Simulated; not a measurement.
# Charge state +1 of B_Al in AlN (P6_3mc), part 2 of 2

How does the lattice of AlN (P6_3mc) respond to B_Al at charge +1, and which states lie at the filling edge? The model is a cell of 72 host atoms with 1 Al taken out and 1 B put in.

Plane-wave PAW DFT, r2SCAN; relaxation and single points of a defect supercell at fixed charge in a uniform background.

So far: Set-up; Relaxing the atoms, r2SCAN.

## Step 2: Relaxing the atoms, r2SCAN (continued)

Level of this step: plane-wave PAW DFT, r2SCAN; relaxation of all atoms of a defect supercell at fixed charge in a uniform background; PAW set soft_1.

Step by step:

| step | energy less that of the first step (eV) | largest force component (eV/Å) |
| --- | --- | --- |
| 1 | 0.0000 | 2.6922 |
| 2 | -2.6238 | 1.6632 |
| 3 | -3.5361 | 0.1468 |
| 4 | -3.5411 | 0.1586 |
| 5 | -3.5473 | 0.0435 |
| 6 | -3.5475 | 0.0319 |
| 7 | -3.5477 | 0.0060 |

The atoms that moved most (Å, from the sites as typed, ahead of the random displacement):

| atom | dx | dy | dz | length |
| --- | --- | --- | --- | --- |
| N35 | -0.175 | 0.101 | 0.075 | 0.216 |
| N11 | 0.172 | 0.105 | 0.073 | 0.215 |
| N43 | -0.005 | -0.197 | 0.073 | 0.210 |
| N40 | 0.004 | -0.001 | -0.204 | 0.204 |
| Al45 | 0.001 | -0.018 | -0.063 | 0.066 |
| Al37 | -0.015 | 0.009 | -0.062 | 0.065 |
| Al13 | 0.014 | 0.008 | -0.061 | 0.063 |
| Al41 | 0.000 | -0.040 | 0.035 | 0.053 |

The largest force component ends at 0.0060 eV/Å, within the tolerance of 0.02 eV/Å. The energy fell by 3.55 eV, counted from the randomly displaced start.

Neighbours of B34 at the end:

| atom | distance (Å) |
| --- | --- |
| N40 | 1.671 |
| N11 | 1.677 |
| N35 | 1.678 |
| N43 | 1.693 |
| Al37 | 2.986 |
| Al13 | 2.986 |
| Al45 | 2.990 |
| Al9 | 3.037 |
| Al33 | 3.038 |
| Al41 | 3.041 |
| Al2 | 3.065 |
| Al26 | 3.068 |
| Al10 | 3.069 |
| Al58 | 3.071 |
| Al42 | 3.073 |
| Al66 | 3.075 |

## Step 3: Levels and charges at this geometry

The relaxed structure is kept and the sampling changed to a 2×2×2 shifted mesh. This run also reports how far each state near the gap is spread, and the spin density at the nuclei.

The sampling is now a 2×2×2 shifted mesh.

The input, qp1_M1.point/input.yaml:

```yaml
crystal:
  checkpoint: "../qp1_M1.relax.run"
  host: checkpoint
total_charge: 1
basis:
  ecutwfc: 500
  xc_grid: 2
hamiltonian:
  xc: r2scan
  pseudopotentials: { kind: paw, paw: { folder: soft_1 } }
kpoints:
  mp_grid: { grid: [2, 2, 2], shift: [0.5, 0.5, 0.5] }
magnetization:
  spin_polarized: true
  initial_magnetization: 1
  spin_locking: { lock_magnetization: hard }
scf:
  occupations: { method: fermi_dirac, width: 0.01 }
  max_iter: 100
output:
  forces: true
  eigenvalues: true
  charged_corrections:
    epsilon: [4.49, 4.49, 4.72]
    static_epsilon: [8.15, 8.15, 9.65]
    defect_position: [0.444444, 0.555556, 0.499602]
  eigenstates: { localisation: true }
  populations: true
  efg: {}
  band_densities: [{ bands: [v1, v1] }, { bands: [c1, c1] }]
  write_density: true
  write_potential: true
  volumetric_format: npy
  elf: true
checkpoint:
  read: "../qp1_M1.relax.run"
  write: "../qp1_M1.point.run"
  compress: false
  write_wavefunctions: false
  write_every: 100000
```

Launch:

```bash
$ dft run input.yaml --threads 4 --pin off --max-ram 7536MiB --backend cpu --events-out ev --progress --plain --runs-dir out
```

Numbers of over 12 decimals in the logs are rounded to 6 here.

The program printed:

```text
[...]
crystal.checkpoint: the structure is that of <dir>, a `relax` run, at its step 7: its result, under r2scan at a charge of 1 e; 72 atoms read, 0 with a starting moment; crystal.structure_sha256 for this input is
[...]
Crystal: 72 atoms, lattice volume = 748.907 Å³
Basis set: ecut = 500 eV, 18913 PW (Γ), exchange–correlation on 144×144×150 points (8 copies of the dense FFT grid, shifted against one another)
Bands: 216, of which v1, the nominal top of the filled ones, is band 144 counted from 1 (143 counted from 0)
Symmetry: 1 space group operations
[...]
k-points: 4 of 8 (time reversal used)
[...]
Stability of the state it starts from, as read at its close in the collinear treatment: not read, because the mixer in use, unlike msr1, does not test its closes by its own steps (another_mixer); its run was given moments
Starting moments: Σ|m| = 1 μB on 72 of 72 sites; this step starts from the density that it was given
[...]
SCF iter  10: F=-33045.687423 eV  HF=-33045.687423 eV  |F-HF|=4.71e-9  |Δ(HF+E_count)|=   1.78e-8  Δρ=7.21e-7 (↑7.21e-7 ↓7.17e-7)  dr2=1.13e-8  dr2_τ=1.17e-10  dr2_m=1.39e-10  M=1.000 μB ∫|m|=1.140 μB  ethr=2.65e-11  ⟨swp⟩=6.0  Hψ=7222  notcnv=0
SCF 1 converged in 10 iterations: F = -33045.687423 eV  dr2 = 1.13e-8
[...]
this state was not tested for a lower state beside it, because the mixer in use, unlike msr1, does not test its closes by its own steps (another_mixer; see scf.mixing.algorithm and scf.lower_state_search)
SCF converged after 10 iterations
Magnetization: 1.0000 μB (144.0000 up, 143.0000 down)
Absolute magnetization: 1.1420 μB (∫|ρ↑−ρ↓|, with the PAW one-centre terms)
[...]
Per-site moments (μB) at R_I (Å): [(9.944235472526445e-5, 0.778839), (7.045083462020006e-5, 0.772673), (0.016019, 0.772673), [... 69 left out ...]
Free energy (F): -33045.687423 eV
[...]
Internal energy: -33045.685339 eV  (E = F + TS)
E sigma→0 (E₀):  -33045.686381 eV
Entropy (-TS):   -0.002084 eV (-0.029 meV/atom)
Fermi energy:    6.656576 (↑ 9.424485, ↓ 6.652055) eV
[...]
--- Forces (eV/Å), atoms counted from 1 ---
  atom   1  Al     0.05032192     0.00563379    -0.02038339
  atom   2  Al    -0.02291764     0.07881433    -0.01341338
  [... 8 atoms left out ...]
  atom  11  N      0.00810907    -0.11858105     0.02465195
  [... 1 atom left out ...]
  atom  13  Al     0.06723704    -0.00353888    -0.03285370
  [... 19 atoms left out ...]
  atom  33  Al     0.03486924     0.02883195     0.00623005
  atom  34  B     -0.02008151     0.08518852     0.00747779
  atom  35  N      0.01493743    -0.05060473    -0.00209786
  [... 1 atom left out ...]
  atom  37  Al     0.03843670    -0.01159259    -0.00623852
  [... 2 atoms left out ...]
  atom  40  N     -0.07087922    -0.01192943    -0.01305225
  atom  41  Al     0.03123638    -0.01646039    -0.01855390
  [... 1 atom left out ...]
  atom  43  N      0.08341317    -0.02271640     0.01776409
  [... 1 atom left out ...]
  atom  45  Al     0.03246476     0.00194294     0.00367350
  [... 27 atoms left out ...]
  max |Σ_I F_I| component: 1.69e-3 eV/Å
--- PAW observables at the nuclei: V_zz in 10²¹ V/m², potentials from the cell's mean, atoms counted from 1 ---
  [... 20 lines on atoms farther from the defect left out ...]
  atom  11  N  V_zz =    +2.922596   η = 0.3545   by run symmetry: allowed
            electrostatic potential = -515.909203 V   contact ρ = 1411.334123 e/Å³   contact ρ_s (e/Å³): all electrons +0.043923, valence +0.101749
  [... 2 lines on atoms farther from the defect left out ...]
  atom  13  Al V_zz =    +0.875700   η = 0.9768   by run symmetry: allowed
[...]
atom  33  Al V_zz =    +0.914740   η = 0.7648   by run symmetry: allowed
[...]
atom  34  B  V_zz =    +0.079191   η = 0.2818   by run symmetry: allowed
[...]
atom  35  N  V_zz =    +2.934159   η = 0.4052   by run symmetry: allowed
[...]
atom  37  Al V_zz =    +0.951346   η = 0.6041   by run symmetry: allowed
[...]
atom  40  N  V_zz =    +3.708077   η = 0.0111   by run symmetry: allowed
[...]
atom  41  Al V_zz =    +0.804175   η = 0.7914   by run symmetry: allowed
[...]
atom  43  N  V_zz =    +3.003668   η = 0.3438   by run symmetry: allowed
[...]
atom  45  Al V_zz =    +0.942672   η = 0.7282   by run symmetry: allowed
[...]
F Makov-Payne    = n/a  (the rows are of the electrons' constant alone; dft place-levels tells what screens the charge)
[...]
--- Band table (eV; the first three rows and the last of 8) ---
[...]
[... further k-points left out ...]
--- Löwdin populations: 72 sites ---
  site symbol       q [e]    m [muB]
     0     Al      1.8585    -0.0031
     1     Al      1.8616    -0.0042
  [... 8 atoms left out ...]
    10      N      5.8376     0.0555
  [... 1 atom left out ...]
    12     Al      1.8570    -0.0040
  [... 19 atoms left out ...]
    32     Al      1.8662    -0.0052
    33      B      2.6187    -0.0103
    34      N      5.8355     0.0615
  [... 1 atom left out ...]
    36     Al      1.8575    -0.0043
  [... 2 atoms left out ...]
    39      N      5.8565     0.0501
    40     Al      1.8656    -0.0049
  [... 1 atom left out ...]
    42      N      5.8424     0.0556
  [... 1 atom left out ...]
    44     Al      1.8574    -0.0040
  [... 27 atoms left out ...]
  spilling = 0.008123 (of n_electrons = 287.000000)
--- Band densities, each state counted as filled ---
  window                                       electrons  max residual (eV)  cut levels
  bands: [v1, v1]                    1.000000 + 1.000000             7.2e-7           0
  bands: [c1, c1]                    1.000000 + 1.000000             6.4e-5           0
```

The job ended after 3.7 min (4 threads of Arm Neoverse V1, shared host; peak memory 4.5 GiB).

Reading the cycles: dr2 is the Hartree energy of the density residual (eV), the measure of convergence; HF is the Harris–Foulkes estimate of the energy, which meets the free energy F at convergence.

Under r2SCAN at a 2×2×2 shifted mesh the largest force component on this structure is 0.12 eV/Å, so it isn't at rest in these settings.

From eigenstates.tsv, first k-point; energies on the run's zero. The participation number counts the atoms that a state is spread over, of 72; bands count from 0.

| spin | band | energy (eV) | occupation | participation | largest share on | share |
| --- | --- | --- | --- | --- | --- | --- |
| down | 137 | 6.237 | 1.00 | 37.8 | N43 | 0.07 |
| down | 138 | 6.289 | 1.00 | 40.3 | N40 | 0.07 |
| down | 139 | 6.327 | 1.00 | 37.9 | N35 | 0.07 |
| down | 140 | 6.492 | 1.00 | 43.3 | N11 | 0.04 |
| down | 141 | 6.538 | 1.00 | 38.2 | N35 | 0.05 |
| down | 142 | 6.558 | 1.00 | 33.2 | N43 | 0.07 |
| down | 143 | 6.686 | 0.03 | 41.0 | N35 | 0.05 |
| down | 144 | 12.616 | 0.00 | 55.0 | N35 | 0.04 |
| down | 145 | 12.753 | 0.00 | 64.5 | Al41 | 0.03 |
| down | 146 | 12.840 | 0.00 | 63.3 | Al30 | 0.03 |
| down | 147 | 13.034 | 0.00 | 65.2 | Al50 | 0.03 |
| up | 138 | 6.255 | 1.00 | 41.0 | N40 | 0.06 |
| up | 139 | 6.291 | 1.00 | 38.8 | N35 | 0.07 |
| up | 140 | 6.451 | 1.00 | 42.8 | N19 | 0.04 |
| up | 141 | 6.462 | 1.00 | 37.3 | N43 | 0.05 |
| up | 142 | 6.471 | 1.00 | 41.1 | N43 | 0.05 |
| up | 143 | 6.594 | 1.00 | 45.4 | N11 | 0.04 |
| up | 144 | 12.607 | 0.00 | 53.9 | N35 | 0.04 |
| up | 145 | 12.744 | 0.00 | 64.3 | Al41 | 0.03 |
| up | 146 | 12.827 | 0.00 | 63.4 | Al30 | 0.03 |
| up | 147 | 13.024 | 0.00 | 65.0 | Al50 | 0.03 |
| up | 148 | 13.063 | 0.00 | 64.9 | Al10 | 0.02 |

Under r2SCAN at the first k-point of a 2×2×2 shifted mesh, the highest filled state is spin up, spread over 45 of 72 atoms, and the lowest empty one, 0.09 eV above it, is spin down, spread over 41 of 72 atoms.

Valence electrons by atom (Löwdin), nearest atoms first, with the excess over far atoms of the same element, which can also hold differences between inequivalent host sites (the log counts sites from 0):

| atom | distance from the centre (Å) | electrons | excess |
| --- | --- | --- | --- |
| B34 | 0.03 | 2.619 | - |
| N35 | 1.67 | 5.835 | -0.213 |
| N11 | 1.67 | 5.838 | -0.211 |
| N43 | 1.68 | 5.842 | -0.206 |
| N40 | 1.70 | 5.857 | -0.192 |
| Al45 | 3.01 | 1.857 | -0.001 |
| Al37 | 3.01 | 1.857 | -0.001 |
| Al13 | 3.01 | 1.857 | -0.002 |

The atoms' spheres hold 0.81 of the 1 μB, none over 0.04 μB.

Contact couplings A = (2/3) μ0 ge μB gN μN ρs / (2S h), for each element's most abundant magnetic isotope:

| atom | isotope | distance from the centre (Å) | contact spin density (e/Å³) | A (MHz) |
| --- | --- | --- | --- | --- |
| B34 | 11B | 0.03 | -0.0494 | -10.5 |
| Al33 | 27Al | 3.02 | -0.0579 | -10.0 |
| Al41 | 27Al | 3.01 | -0.0537 | -9.3 |
| Al9 | 27Al | 3.02 | -0.0536 | -9.2 |
| Al26 | 27Al | 3.07 | -0.0475 | -8.2 |
| Al58 | 27Al | 3.07 | -0.0462 | -8.0 |
| Al37 | 27Al | 3.01 | -0.0459 | -7.9 |
| Al42 | 27Al | 3.07 | -0.0451 | -7.8 |
| Al38 | 27Al | 4.96 | -0.0446 | -7.7 |
| Al10 | 27Al | 3.07 | -0.0445 | -7.7 |

Spin density in the ac plane at fractional y = 0.556, through the centre, with atoms of Al and N and B within 0.45 Å of it.

Ten even steps from '_' (-0.002 e/Å³) to '@' (0.060 e/Å³), each cell a mean:
```
____________________________________________________
____________________________________________________
____________________________________________________
____________________________________________________
____________________________________________________
__..::::..__________......____________..::..________
__..==++::__________::**==..__________--**--..______
__..--++::__________::**==..__________::++::________
__..--==::__________--@@%%::__________::==::________
____....____________..==--..__________......________
____________________________________________________
____________________________________________________
____________________________________________________
____________________________________________________
____________________________________________________
____________________________________________________
____________________________________________________
____..::..__________..----..__________..::..________
__..--==..__________--@@##..__________--++::________
__..----..__________::##++..__________::==::________
__..::--..__________::##++..__________::--::________
____....____________..::::..____________..__________
____________________________________________________
____________________________________________________
```
Columns run along a (9.3 Å), rows up along c (10.0 Å). Atoms in or near the plane, at fractional coordinates: Al at (0.12, 0.50), N at (0.11, 0.19), Al at (0.11, 0.00), N at (0.11, 0.69), B at (0.44, 0.50), N at (0.44, 0.19), Al at (0.44, 0.00), N at (0.44, 0.67), Al at (0.77, 0.50), N at (0.78, 0.19), Al at (0.78, 0.00), N at (0.78, 0.69).

Valence density in the ac plane at fractional y = 0.556, through the centre, with atoms of Al and N and B within 0.45 Å of it. It is the smooth field of the valence electrons, not physical close to the nuclei.

Ten even steps from '_' (0.1 e/Å³) to '@' (3.4 e/Å³), each cell a mean:
```
____________......____________......__________......
____________......____________......__________......
____________________________________________________
____________________________________________________
____________________________________________________
__..::--::..________......__________..::--::..______
..==%%%%++::______..--**++--..____..::##@@##::..____
..==@@@@**::______::**@@@@++..______--%%@@%%--______
__::++++--..______..==%%##--..______..==**==..______
____......__________::----..__________......________
____________________..::....________________________
________________..............______________________
____________........................__________......
____________........______..........__________......
____________________________________________________
____________________________________________________
____________________________________________________
__..----::..________::--::..________..::--::..______
..==%%@@**::______..++%%%%==..____..--##@@##::______
..==@@@@**::______::**@@@@==..______--%%@@##--______
__::==++--..______..--**++::________..==++--..______
____......__________........__________......________
____________________________________________________
____________________________________________________
```
Columns run along a (9.3 Å), rows up along c (10.0 Å). Atoms in or near the plane, at fractional coordinates: Al at (0.12, 0.50), N at (0.11, 0.19), Al at (0.11, 0.00), N at (0.11, 0.69), B at (0.44, 0.50), N at (0.44, 0.19), Al at (0.44, 0.00), N at (0.44, 0.67), Al at (0.77, 0.50), N at (0.78, 0.19), Al at (0.78, 0.00), N at (0.78, 0.69).

Electrostatic potential energy in the ac plane at fractional y = 0.556, through the centre, with atoms of Al and N and B within 0.45 Å of it. With pseudopotentials it is smooth inside the atoms' cores, unlike the true potential.

Ten even steps from '0' (-36 eV) to '9' (11 eV), each cell a mean:
```
76897799977986799868976899
97666899986667899976668999
99889999998889999998889999
99999999999999999999999999
99999988899999988899999888
88778876789999877898689877
86104877786337877872027877
95002888982005988971017989
98447999994116999995359999
98778999998679999987779999
86676799996337999866767999
76998689982004899869986899
86897699984016899868976899
97666899998778999976668999
99888999999999999998889999
99999999999999999999999999
99999987899999887899999888
88768876788778876887679877
86103887784016877872027877
95002898982005999971017989
98547999996348999996469999
98778999998778999987778999
86776799976766899866767899
76997689967996799868986899
```
Columns run along a (9.3 Å; values clipped at the 3rd and 97th percentile), rows up along c (10.0 Å). Atoms in or near the plane, at fractional coordinates: Al at (0.12, 0.50), N at (0.11, 0.19), Al at (0.11, 0.00), N at (0.11, 0.69), B at (0.44, 0.50), N at (0.44, 0.19), Al at (0.44, 0.00), N at (0.44, 0.67), Al at (0.77, 0.50), N at (0.78, 0.19), Al at (0.78, 0.00), N at (0.78, 0.69).

From the caveats of place-levels on the r2SCAN run of this state at a 2×2×2 shifted mesh, each cut to its opening words:

- charge +1 (1 μB): it parts from the run at its places by a charge that spreads by about 3.6 Å along one vector (1.7 Å or more is wide), by its potential at epsilon [4.49, 4.49, [...]
- charge +1 (1 μB): a band-filling correction moves a carrier to the host's band edge, which changes its energy by -0.281 eV
- charge +1 (1 μB): flagged: stability check not made

## Step 4: Summary of results

* charge: +1
* total moment: 1.00 μB, locked in the input
* energy gained in the first finished relaxation of this state as set up: 3.55 eV, from the randomly displaced start
* largest displacement from the ideal sites: 0.22 Å
* neighbours of B34: N 1.67, N 1.68, N 1.68, N 1.69, Al 2.99, Al 2.99, Al 2.99, Al 3.04, Al 3.04, Al 3.04 Å
* move of B34 off its site: 0.03 Å
* highest filled state at the first k-point: spin up, spread over 45 of 72 atoms
* lowest empty state at the first k-point: 0.09 eV above it, spin down, spread over 41 of 72 atoms

In words: At charge +1 the cell relaxes by 3.55 eV from its start (a figure that depends in part on that start) in its first finished relaxation; after the last one (r2SCAN) atoms stand up to 0.22 Å from the ideal sites; at the first k-point the highest filled state is spread over 45 of 72 atoms and the lowest empty one lies 0.09 eV above it. place-levels (r2SCAN) holds charge +1 at 1 μB, and puts (+1/0) at -0.01 eV (with band filling) above the valence top, with a gap of 4.88 eV. The energy fell by 3.548 eV from the randomly displaced start; against the sites as typed, N35 ends farthest off, by 0.22 Å. Against a neutral run at the same places, place-levels reads the difference in charge as wide (3.62 Å where it is widest against the cell, wide from 1.72 Å); the carrier so read can be that of either run. Under r2SCAN at a 2×2×2 shifted mesh, the place-levels run that reads this state adds a band-filling term of -0.28 eV, which it does where it finds carriers beyond a band edge of the host. Under r2SCAN the spin or a carrier reads as spread out; as far as it is, those hyperfine couplings shrink as the cell grows and aren't those of a centre alone. Limits: r2SCAN makes the gap too small and tends to spread out bound carriers; force components of up to 0.12 eV/Å remain in a run at the final settings.

[Logs are printed without paths, hosts, clocks, repeated set-up lines and the standing remarks that a program may print on its own settings, such as how far it seeks lower states.]

[Hosts, paths, dates, database ids (printed as entryN), source tags and the programs' standing remarks are cut or masked in the printed files.]

[A defect's name tells the site on which it was built; relaxed atoms can leave that site.]

[For some hosts the program warned that the k-mesh of the response run may be too coarse for force constants and the static dielectric constant; such warnings are not shown here.]
